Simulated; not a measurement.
# Starting-point dependence of the GW gap of MoSeS (P-3m1), part 2 of 2

One-shot GW is not self-consistent; how far does the start matter for MoSeS (P-3m1)?

G0W0 on several functionals, plane waves, PAW. Known limits of the many-body steps: not at the basis limit; no spin-orbit coupling.

So far. Step 2 (G0W0 on r2SCAN): The gap on the mesh goes from 1.10 eV to 1.53 eV, a correction of +0.42 eV. Between the two edge states, bare exchange in place of the xc potential would open the gap by 4.82 eV, and correlation takes back 4.39 eV.

In doubt: masses and optical values from hybrid runs of this build are listed as unsure (steps 3, 4), which bears on the screening that GW takes from such a start.

## (3) G0W0 on HSE06

One-shot GW remembers its start. Another functional's orbitals and levels show by how much.

This step: G0W0 on HSE06, plane waves, PAW.

Input file input.yaml:

```yaml
crystal:
  lattice:
    - [3.2525112014, 0.0, 0.0]
    - [-1.6262556007, 2.8167573265, 0.0]
    - [0.0, 0.0, 13.61727037]
  atoms:
    - { symbol: Mo, position: [0.0, 0.0, 0.25914775] }
    - { symbol: Mo, position: [0.0, 0.0, 0.74085225] }
    - { symbol: Se, position: [0.66666667, 0.33333333, 0.86488755] }
    - { symbol: Se, position: [0.33333333, 0.66666667, 0.13511245] }
    - { symbol: S, position: [0.33333333, 0.66666667, 0.3705878] }
    - { symbol: S, position: [0.66666667, 0.33333333, 0.6294122] }
kpoints:
  mp_grid: { grid: [9, 9, 2] }
hamiltonian:
  xc: hse06
  pseudopotentials: { kind: paw, source: dft }
scf:
  occupations: { method: fixed }
gw:
  n_empty_bands: 741
  ecut_chi: 190.0
  qp_bands: [v2, c2]
  qp_kpoints: band_edges
  screening: { model: contour_deformation }
```

The run is started by

```sh
$ dft run input.yaml --threads 4 --pin off --max-ram 138240MiB --backend cuda --events-out ev --progress --plain --runs-dir out --devices 1 --max-vram 26GiB
```

Numbers of over 12 decimals in the logs are rounded to 6 here.

What it wrote:

```text
GPUs: using 1 of 1 available (devices: 1).
[...]
davidson cushion auto → on  (no smearing: the cushion is to keep the highest requested band from converging to the state above it; pin scf.eigensolver.cushion to override)
[...]
GPU FFT provider: cuFFT
GPU libraries: cuBLAS 13.8.2, cuFFT 12.4.0, cuSOLVER 12.3.4
Crystal: 6 atoms, lattice volume = 124.755 Å³
Basis set: ecut = 580 eV, 3941 PW (Γ)
Bands: 44, of which v1, the nominal top of the filled ones, is band 36 counted from 1 (35 counted from 0)
Symmetry: 12 space group operations
[...]
k-points: 24 of 162
[...]
GPU buffer pool allocated for 108000 grid points (all kernels)
[...]
SCF iter   1: F=—  HF=-22662.349028 eV  |F-HF|=—  |Δ(HF+E_count)|=         —  Δρ=4.91e-2  dr2=1.08e1  ethr=1.00e-1  ⟨swp⟩=3.5  Hψ=2924  notcnv=0
[...]
SCF iter  10: F=-22660.668651 eV  HF=-22660.668673 eV  |F-HF|=2.17e-5  |Δ(HF+E_count)|=   1.70e-4  Δρ=7.16e-5  dr2=1.98e-5  ethr=1.75e-6  ⟨swp⟩=3.0  Hψ=2540  notcnv=0
SCF 1 stopped early in 10 iterations: F = -22660.668651 eV  dr2 = 1.98e-5
[...]
GPU FFT provider: cuFFT
GPU libraries: cuBLAS 13.8.2, cuFFT 12.4.0, cuSOLVER 12.3.4
[...]
GPU buffer pool allocated for 108000 grid points (all kernels)
[...]
Free energy (F): -22668.530920 eV
Frozen-core exchange: fock
[...]
Internal energy: -22668.530920 eV  (E = F + TS)
E sigma→0 (E₀):  -22668.530920 eV
Fermi energy:    10.146291 eV
[...]
--- Band table (eV; the first three rows and the last of 24) ---
  k-point 0: bands = [... 32 lower, 8.2695, 8.3423, 9.3133, 10.1463, 13.1661, 13.1661, 13.2302, 13.2302]
  k-point 1: bands = [... 32 lower, 8.2689, 8.2689, 9.6365, 10.0442, 13.1801, 13.1801, 13.2125, 13.2125]
  k-point 2: bands = [... 32 lower, 8.2096, 8.7954, 9.2868, 9.8971, 12.7692, 12.9386, 12.9694, 13.1744]
  k-point 23: bands = [... 32 lower, 7.2284, 7.2284, 9.6808, 9.6808, 11.6522, 11.6664, 13.1743, 13.1743]
  guard bands above this table: 4 of the run's 44 bands. The solve was not asked for them (output.publish_guard_bands: true or output.eigenvalues: true publishes all)
[...]
0    35      9.3133   -18.2590     0.7746   -17.4330  0.7525     9.2617     9.2618  root
     0    36     10.1463   -19.4688     0.4765   -18.9307  0.7557    10.0846    10.0847  root
     0    37     13.1661   -13.5512    -4.3207   -17.8269  0.7591    13.1211    13.1210  root
     0    38     13.1661   -13.5512    -4.3207   -17.8269  0.7591    13.1211    13.1210  root
     1    35      9.6365   -18.9804     0.5892   -18.3375  0.7552     9.5828     9.5829  root
     1    36     10.0442   -19.1878     0.6174   -18.4982  0.7567     9.9720     9.9721  root
     1    37     13.1801   -13.5794    -4.3348   -17.8689  0.7576    13.1348    13.1347  root
     1    38     13.1801   -13.5794    -4.3348   -17.8689  0.7576    13.1348    13.1347  root
[...]
23    35      9.6808   -18.8855     0.0924   -18.7561  0.7581     9.6438     9.6438  root
    23    36      9.6808   -18.8855     0.0924   -18.7561  0.7581     9.6438     9.6438  root
    23    37     11.6522   -15.9321    -3.8349   -19.8541  0.7504    11.7394    11.7393  root
    23    38     11.6664   -15.9363    -3.8388   -19.8607  0.7505    11.7521    11.7520  root
```

It took 7.5 min on 1 × NVIDIA H100 80GB HBM3 (shared by 3 runs) with 4 threads of AMD EPYC 7R13 (Zen 3), shared host; peak memory 5.8 GiB; 13 min of CPU time.

This step gave:

| Property | Result |
| --- | --- |
| bands summed | 777 |
| RPA ε∞ on this mesh (eigenvalues) | 4.041, 11.36, 11.36 |
| plane waves in the screening matrix | 751 |
| q-points in the mesh | 162 |
| G0W0 gap on the mesh | 1.654 eV |
| k of the valence top | 0, 0, 0 |
| k of the conduction bottom | 0.3333, 0.3333, 0 |
| starting gap on the mesh | 1.505 eV |
| Z at the valence top | 0.7557 |
| Z at the conduction bottom | 0.7504 |
| least direct G0W0 gap on the computed points | 2.095 eV |

Against the run with 9×9×2 mesh, 741 empty bands, screening to 190 eV, hard PAW files on r2SCAN, the gap moves by +0.13 eV, while the start moved by +0.40 eV.

## (4) G0W0 on PBE0

This step: G0W0 on PBE0, plane waves, PAW.

Changes to input.yaml since step 3:

```diff
@@ -15,3 +15,3 @@
 hamiltonian:
-  xc: hse06
+  xc: pbe0
   pseudopotentials: { kind: paw, source: dft }
```

What it wrote:

```text
GPUs: using 1 of 1 available (devices: 1).
[...]
GPU FFT provider: cuFFT
GPU libraries: cuBLAS 13.8.2, cuFFT 12.4.0, cuSOLVER 12.3.4
Crystal: 6 atoms, lattice volume = 124.755 Å³
Basis set: ecut = 580 eV, 3941 PW (Γ)
Bands: 44, of which v1, the nominal top of the filled ones, is band 36 counted from 1 (35 counted from 0)
Symmetry: 12 space group operations
[...]
k-points: 24 of 162
[...]
1    37     13.5376   -13.5681    -4.2469   -17.5072  0.7757    13.2310    13.2299  root
     1    38     13.5376   -13.5681    -4.2469   -17.5072  0.7757    13.2310    13.2299  root
[...]
23    35      9.3502   -18.8833     0.0564   -19.0552  0.7772     9.5781     9.5785  root
    23    36      9.3502   -18.8833     0.0564   -19.0552  0.7772     9.5781     9.5785  root
    23    37     11.9667   -15.9062    -3.7633   -19.5015  0.7701    11.7990    11.7987  root
    23    38     11.9810   -15.9094    -3.7671   -19.5070  0.7702    11.8118    11.8114  root
[key lines of the parts left out:]
Free energy (F): -22667.967373 eV
Fermi energy:    9.801997 eV
```

It took 8.7 min on 1 × NVIDIA H100 80GB HBM3 (shared by 3 runs) with 4 threads; peak memory 5.8 GiB; 15 min of CPU time.

This step gave:

- bands summed: 777
- RPA ε∞ on this mesh (eigenvalues): 3.794, 9.819, 9.819
- plane waves in the screening matrix: 751
- G0W0 gap on the mesh: 1.782 eV
- k of the valence top: 0, 0, 0
- k of the conduction bottom: 0.3333, 0.3333, 0
- starting gap on the mesh: 2.164 eV
- least direct G0W0 gap on the computed points: 2.220 eV

Against the run with 9×9×2 mesh, 741 empty bands, screening to 190 eV, hard PAW files on HSE06, the gap moves by +0.13 eV, while the start moved by +0.66 eV.

## (5) Side by side

All on the 9×9×2 mesh with 741 empty bands and screening to 190 eV. Times are wall times on 1 × NVIDIA H100 80GB HBM3 (shared by 3 runs) with 4 threads of AMD EPYC 7R13 (Zen 3), shared host, good to a factor of about two.

| start | starting gap (eV) | shift (eV) | G0W0 gap (eV) | RPA ε∞ (harmonic mean) | Z (valence, conduction) | time |
| --- | --- | --- | --- | --- | --- | --- |
| r2SCAN | 1.10 | +0.42 | 1.53 | 7.93 | 0.73, 0.73 | 5.1 min |
| HSE06 | 1.50 | +0.15 | 1.65 | 7.08 | 0.76, 0.75 | 7.5 min |
| PBE0 | 2.16 | −0.38 | 1.78 | 6.42 | 0.77, 0.77 | 8.7 min |

The parts of the quasiparticle energy at the two band edges (eV; QP = start + Σx + Σc − Vxc):

| run | edge | start | Σx | Σc | Vxc | Z | QP |
| --- | --- | --- | --- | --- | --- | --- | --- |
| r2SCAN | valence top | 10.40 | -19.55 | 0.47 | -18.90 | 0.73 | 10.22 |
| r2SCAN | conduction bottom | 11.51 | -16.23 | -3.92 | -20.40 | 0.73 | 11.75 |
| HSE06 | valence top | 10.15 | -19.47 | 0.48 | -18.93 | 0.76 | 10.08 |
| HSE06 | conduction bottom | 11.65 | -15.94 | -3.84 | -19.86 | 0.75 | 11.74 |
| PBE0 | valence top | 9.80 | -19.48 | 0.44 | -19.26 | 0.77 | 10.02 |
| PBE0 | conduction bottom | 11.97 | -15.91 | -3.77 | -19.51 | 0.77 | 11.80 |

For a hybrid start, Vxc holds its share of exact exchange.

## (6) Summary of results

```yaml
g0w0_r2scan: 1.53 eV (start 1.10 eV)
g0w0_hse06: 1.65 eV (start 1.50 eV)
g0w0_pbe0: 1.78 eV (start 2.16 eV)
known_limits: not at the basis limit; no spin-orbit coupling
```

**Reading.** The starting gaps span 1.06 eV and the G0W0 gaps 0.25 eV. Between r2SCAN and PBE0, 0.25 eV of the 1.06 eV survives, 24 %. PBE0 screens less than r2SCAN (ε∞ 6.42 against 7.93). Of the 0.25 eV by which its G0W0 gap is higher, the correlation part gives +0.19 eV, and exchange with the one-particle terms, which follow the orbitals, +0.06 eV. On PBE0 the correction is negative: that start lies above its own G0W0 value. The smallest correction, +0.15 eV, is on HSE06, the start nearest to reproducing itself. Bands and cutoff are finite, so the gap is not at the basis limit. The miss can reach some tenths of an eV and take either sign; the mesh is an error of its own. The program warns that the mesh is coarse for exact exchange, which bears on the hybrid start's gap. The many-body steps are scalar-relativistic: spin-orbit coupling is not in them.

[Paths, hosts, dates, memory and timing lines, banners, echoed tables and standing remarks are left out of the program output.]

[Logs are printed without paths, hosts, clocks, repeated set-up lines and the standing remarks that a program may print on its own settings, such as how far it seeks lower states.]

[Runs of the session that timed out or met a known fault of the program may be left out.]

[Cells called generated may have been cut or substituted from an entry of the Crystallography Open Database or the Materials Project.]

[Hosts, paths, dates, database ids (printed as entryN), source tags and the programs' standing remarks are cut or masked in the printed files.]
